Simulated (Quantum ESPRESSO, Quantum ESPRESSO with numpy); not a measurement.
# GaN: band edges against volume, part 3 of 3

How do the gap and the masses of GaN follow its volume? The cell was relaxed beforehand at this level; its volume lies 4.0 % over that of the starting entry.

Quantum ESPRESSO 7.5; DFT PBE, scalar-relativistic, plane waves, PseudoDojo norm-conserving pseudopotentials, table sr-pbe-0.4.1-standard.

So far, gap (eV): step 4 (band edges, V/V0 = 1) 1.74; step 10 (cell volume -4.0 %) 2.02; step 12 (cell volume +4.0 %) 1.48; step 14 (cell volume -6.0 %) 2.16; step 16 (cell volume +6.0 %) 1.35.

The database entry behind the starting cell differs from later determinations by our own check (about 0.3 % short, ideal inner coordinate), so it need not match the best structure at ambient conditions.

**18. Band edges, V/V0 = 0.91**

bands.in

```
&control
  verbosity = 'high'
   calculation = 'bands'
   prefix = 'x'
   outdir = './tmp'
   pseudo_dir = './pseudo'
/
&system
  nbnd = 28
   ibrav = 0
   nat = 4
   ntyp = 2
   ecutwfc = 84.0
   occupations = 'smearing'
   smearing = 'gaussian'
   degauss = 0.001
/
&electrons
  diago_full_acc = .true.
  diago_thr_init = 1.0d-9
   conv_thr = 1.0d-10
   mixing_beta = 0.7
   electron_maxstep = 100
/
ATOMIC_SPECIES
 Ga     69.7230  Ga.upf
 N      14.0070  N.upf
CELL_PARAMETERS angstrom
     3.119265408    0.000000000    0.000000000
    -1.559632704    2.701363085    0.000000000
     0.000000000    0.000000000    5.082508736
ATOMIC_POSITIONS crystal
 Ga     0.333333333   0.666666667  -0.000706183
 Ga     0.666666667   0.333333333   0.499293817
 N      0.333333333   0.666666667   0.375706183
 N      0.666666667   0.333333333   0.875706183
K_POINTS crystal
 106
   0.000000000  0.000000000  0.000000000 1
   0.003971572 -0.001985786  0.000000000 1
   0.000000000  0.003439482  0.000000000 1
   0.000000000  0.000000000  0.006471251 1
   0.002808326  0.001027918  0.000000000 1
   0.002808326 -0.003836244  0.000000000 1
   0.002808326 -0.001404163  0.004575866 1
   0.002808326 -0.001404163 -0.004575866 1
      [... 98 more points cut here ...]
```

Launch:

```console
$ OMP_NUM_THREADS=1 mpirun -n 8 pw.x -nk 8 -in bands.in > bands.out
```

Log:

```text
[banner, memory and clock lines left out]
Program PWSCF v.7.5

     Atomic positions and unit cell read from directory:
     ./tmp/x.save/
     Atomic positions from file used, from input discarded

     Message from routine setup:
     using ibrav=0 with symmetry is DISCOURAGED, use correct ibrav instead

     G-vector sticks info

     bravais-lattice index     =            0
     lattice parameter (alat)  =       5.8951  a.u.
     unit-cell volume          =     289.0081 (a.u.)^3
     number of atoms/cell      =            4
     number of atomic types    =            2
[...]
23.9629  23.9640  26.6942  27.8296

          k =-0.0000 0.0040 0.0000 (  3791 PWs)   bands (ev):

[...]
23.9629  23.9640  26.6942  27.8296

          k = 0.0000 0.0000 0.0040 (  3791 PWs)   bands (ev):

[...]
23.9632  23.9632  26.6963  27.8314

     [... levels at further points cut ...]
          k = 0.0086-0.0086-0.0086 (  3790 PWs)   bands (ev):

[...]
-1.6183  -1.5022  -1.5019  -0.2096   4.2446  10.5984  10.6050  11.6563
    11.7063  11.7157  14.1168  16.4549  21.2841  22.0341  22.0487  22.9260
    23.9541  23.9643  26.6854  27.8228

     XML data file, pseudopotentials, collected wavefunctions
```

It took 11 s on 8 MPI ranks of Arm Neoverse V2, shared host; peak memory 0.37 GiB; 90 s of CPU time.

Principal masses from central differences at 0.008 and 0.03 1/Å; none where several bands meet, where no mass tensor could be fitted or where the gap at the point is too small for a parabola; 0.04 and 0.08 1/Å away from Γ, extrapolated to zero step, since the plane-wave count jumps with k. Band extrema:

```tsv
band	point	k1	k2	k3	valleys in the zone	degeneracy	E - E_VBM (eV)	direct gap there (eV)	m1 (m_e)	m2 (m_e)	m3 (m_e)	DOS mass of one valley (m_e)	conductivity mass (m_e)	non-parabolicity (1/eV)
conduction	Γ	0	0	0	1	1	2.383	2.383	0.189	0.211	0.211	0.203	0.203	-
valence	Γ	0	0	0	1	2	0	2.383	-	-	-	-	-	-
```

The gap is 2.383 eV, +639 meV against the first member of the series.

**19. Cell, V/V0 = 0.88**

The cell differs from the one that the last finished run ended in (a 3.119 → 3.085 Å, b 3.119 → 3.085 Å, c 5.083 → 5.025 Å).

relax.in

```
&control
   calculation = 'vc-relax'
   prefix = 'x'
   outdir = './tmp'
   pseudo_dir = './pseudo'
   tprnfor = .true.
   tstress = .true.
   forc_conv_thr = 1.5d-04
   etot_conv_thr = 1.0d-06
   nstep = 40
/
&system
   ibrav = 0
   nat = 4
   ntyp = 2
   ecutwfc = 84.0
   occupations = 'smearing'
   smearing = 'gaussian'
   degauss = 0.001
/
&electrons
   conv_thr = 1.0d-10
   mixing_beta = 0.7
   electron_maxstep = 100
/
&ions
/
&cell
   press_conv_thr = 0.1
   cell_dofree = 'shape'
/
ATOMIC_SPECIES
 Ga     69.7230  Ga.upf
 N      14.0070  N.upf
CELL_PARAMETERS angstrom
     3.084898742    0.000000000    0.000000000
    -1.542449371    2.671600679    0.000000000
     0.000000000    0.000000000    5.025071491
ATOMIC_POSITIONS crystal
 Ga     0.333333333   0.666666667  -0.000867142
 Ga     0.666666667   0.333333333   0.499132858
 N      0.333333333   0.666666667   0.375867142
 N      0.666666667   0.333333333   0.875867142
K_POINTS automatic
 9 9 4 0 0 0
```

Launch:

```console
$ OMP_NUM_THREADS=1 mpirun -n 8 pw.x -nk 8 -in relax.in > relax.out
```

Log:

```text
[banner, memory and clock lines left out]
Program PWSCF v.7.5

     Message from routine setup:
     using ibrav=0 with symmetry is DISCOURAGED, use correct ibrav instead

     G-vector sticks info

     bravais-lattice index     =            0
     lattice parameter (alat)  =       5.8296  a.u.
     unit-cell volume          =     279.4804 (a.u.)^3
     number of atoms/cell      =            4
     number of atomic types    =            2
[...]
Total force =     0.000000     Total SCF correction =     0.000000
     SCF correction compared to forces is large: reduce conv_thr to get better values

     Computing stress (Cartesian axis) and pressure

          total   stress  (Ry/bohr**3)                   (kbar)     P=      292.39
[...]
0.00000000   0.00198761   0.00000000            0.00      292.39        0.00
   0.00000000   0.00000000   0.00198762            0.00        0.00      292.39

     XML data file, charge density, pseudopotentials, collected wavefunctions
[key lines of the parts left out:]
!    total energy              =    -347.48886171 Ry
the Fermi energy is    12.6085 ev
convergence has been achieved in  13 iterations
```

Run time: 30 s. Hardware: 8 MPI ranks; peak memory 0.37 GiB.

The pressure is 29.24 GPa.

**20. Band edges, V/V0 = 0.88**

bands.in

```
&control
  verbosity = 'high'
   calculation = 'bands'
   prefix = 'x'
   outdir = './tmp'
   pseudo_dir = './pseudo'
/
&system
  nbnd = 28
   ibrav = 0
   nat = 4
   ntyp = 2
   ecutwfc = 84.0
   occupations = 'smearing'
   smearing = 'gaussian'
   degauss = 0.001
/
&electrons
  diago_full_acc = .true.
  diago_thr_init = 1.0d-9
   conv_thr = 1.0d-10
   mixing_beta = 0.7
   electron_maxstep = 100
/
ATOMIC_SPECIES
 Ga     69.7230  Ga.upf
 N      14.0070  N.upf
CELL_PARAMETERS angstrom
     3.084320666    0.000000000    0.000000000
    -1.542160333    2.671100051    0.000000000
     0.000000000    0.000000000    5.026955306
ATOMIC_POSITIONS crystal
 Ga     0.333333333   0.666666667  -0.000630311
 Ga     0.666666667   0.333333333   0.499369689
 N      0.333333333   0.666666667   0.375630311
 N      0.666666667   0.333333333   0.875630311
K_POINTS crystal
 106
   0.000000000  0.000000000  0.000000000 1
   0.003927079 -0.001963540  0.000000000 1
   0.000000000  0.003400950  0.000000000 1
   0.000000000  0.000000000  0.006400518 1
   0.002776864  0.001016403  0.000000000 1
   0.002776864 -0.003793267  0.000000000 1
   0.002776864 -0.001388432  0.004525850 1
   0.002776864 -0.001388432 -0.004525850 1
      [... 98 more points cut here ...]
```

Launch:

```console
$ OMP_NUM_THREADS=1 mpirun -n 8 pw.x -nk 8 -in bands.in > bands.out
```

Log:

```text
[banner, memory and clock lines left out]
Program PWSCF v.7.5

     Atomic positions and unit cell read from directory:
     ./tmp/x.save/
     Atomic positions from file used, from input discarded

     Message from routine setup:
     using ibrav=0 with symmetry is DISCOURAGED, use correct ibrav instead

     G-vector sticks info

     bravais-lattice index     =            0
     lattice parameter (alat)  =       5.8296  a.u.
     unit-cell volume          =     279.4804 (a.u.)^3
     number of atoms/cell      =            4
     number of atomic types    =            2
[...]
24.8149  24.8160  27.4655  28.6390

          k = 0.0000 0.0039 0.0000 (  3669 PWs)   bands (ev):

[...]
24.8149  24.8160  27.4655  28.6390

          k = 0.0000 0.0000 0.0039 (  3669 PWs)   bands (ev):

[...]
24.8152  24.8152  27.4677  28.6408

     [... levels at further points cut ...]
          k = 0.0085-0.0085-0.0085 (  3667 PWs)   bands (ev):

[...]
-1.0554  -0.9284  -0.9280   0.3678   4.5894  11.1432  11.1497  12.2387
    12.2962  12.3052  14.9317  17.2773  22.0634  22.8268  22.8416  23.7416
    24.8060  24.8163  27.4569  28.6318

     XML data file, pseudopotentials, collected wavefunctions
```

It took 12 s on 8 MPI ranks; peak memory 0.37 GiB.

Principal masses from central differences at 0.008 and 0.03 1/Å; none where several bands meet, where no mass tensor could be fitted or where the gap at the point is too small for a parabola; 0.04 and 0.08 1/Å away from Γ, extrapolated to zero step, since the plane-wave count jumps with k. Band extrema:

```tsv
band	point	k1	k2	k3	valleys in the zone	degeneracy	E - E_VBM (eV)	direct gap there (eV)	m1 (m_e)	m2 (m_e)	m3 (m_e)	DOS mass of one valley (m_e)	conductivity mass (m_e)	non-parabolicity (1/eV)
conduction	Γ	0	0	0	1	1	2.609	2.609	0.204	0.228	0.228	0.219	0.219	-
valence	Γ	0	0	0	1	2	0	2.609	-	-	-	-	-	-
```

The gap is 2.609 eV, +866 meV against the first member of the series.

**21. The series**

This step: DFT PBE, scalar-relativistic, plane waves, PseudoDojo norm-conserving pseudopotentials, table sr-pbe-0.4.1-standard (Quantum ESPRESSO with numpy post-processing).

Volume imposed, shape and ions relaxed. Series, by row:

```tsv
V/V0	strain of the first free axis	strain of the second free axis	pressure (GPa)	volume (Å³/atom)	gap (eV)	VBM	CBM	electron conductivity mass (m_e)	hole conductivity mass (m_e)	next valence level below the top (eV)
0.88	-	-	29.24	10.35	2.609	Γ	Γ	0.219	1.5	0.0594
0.91	-	-	20.06	10.71	2.383	Γ	Γ	0.203	1.53	0.0515
0.94	-	-	12.27	11.06	2.162	Γ	Γ	0.187	1.57	0.0455
0.96	-	-	7.74	11.29	2.02	Γ	Γ	0.177	1.58	0.0411
0.98	-	-	3.67	11.53	1.881	Γ	Γ	0.166	1.6	0.037
1	-	-	0.02	11.77	1.744	Γ	Γ	0.156	1.61	0.0345
1.02	-	-	-3.25	12	1.609	Γ	Γ	0.146	1.63	0.0325
1.04	-	-	-6.18	12.24	1.478	Γ	Γ	0.136	1.66	0.0306
1.06	-	-	-8.81	12.47	1.351	Γ	Γ	0.126	1.66	0.027
```

**22. Summary of results**

```yaml
v_v0_0p88: gap 2.609 eV, electron conductivity mass 0.219 mₑ, pressure 29.2 GPa
v_v0_0p91: gap 2.383 eV, electron conductivity mass 0.203 mₑ, pressure 20.1 GPa
v_v0_0p94: gap 2.162 eV, electron conductivity mass 0.187 mₑ, pressure 12.3 GPa
v_v0_0p96: gap 2.020 eV, electron conductivity mass 0.177 mₑ, pressure 7.7 GPa
v_v0_0p98: gap 1.881 eV, electron conductivity mass 0.166 mₑ, pressure 3.7 GPa
v_v0_1: gap 1.744 eV, electron conductivity mass 0.156 mₑ, pressure 0.0 GPa
v_v0_1p02: gap 1.609 eV, electron conductivity mass 0.146 mₑ, pressure -3.2 GPa
v_v0_1p04: gap 1.478 eV, electron conductivity mass 0.136 mₑ, pressure -6.2 GPa
v_v0_1p06: gap 1.351 eV, electron conductivity mass 0.126 mₑ, pressure -8.8 GPa
```

What this shows: A parabola through the 5 volumes nearest rest with the conduction minimum at Γ gives dE_g/dlnV = -6.77 eV at V/V0 = 1, and the pressures give a bulk modulus of 173 GPa there, so the gap moves by 39 meV/GPa. The structure type is kept, and no dislocations or phase changes relieve the strain. Masses in the series are curvatures where the edge is a single band and thermal averages where it is degenerate or crowded, so they are not all alike in kind. Semilocal functionals usually give gaps that are too small, and light masses that are too light along with them. Spin–orbit coupling is left out, which can shift and split bands of the heavier elements.

[Launcher and loader lines and one remark on files are left out of these logs.]

[Logs are printed without paths, hosts, clocks, repeated set-up lines and the standing remarks that a program may print on its own settings, such as how far it seeks lower states.]

[Hosts, paths, dates, database ids (printed as entryN), source tags and the programs' standing remarks are cut or masked in the printed files.]
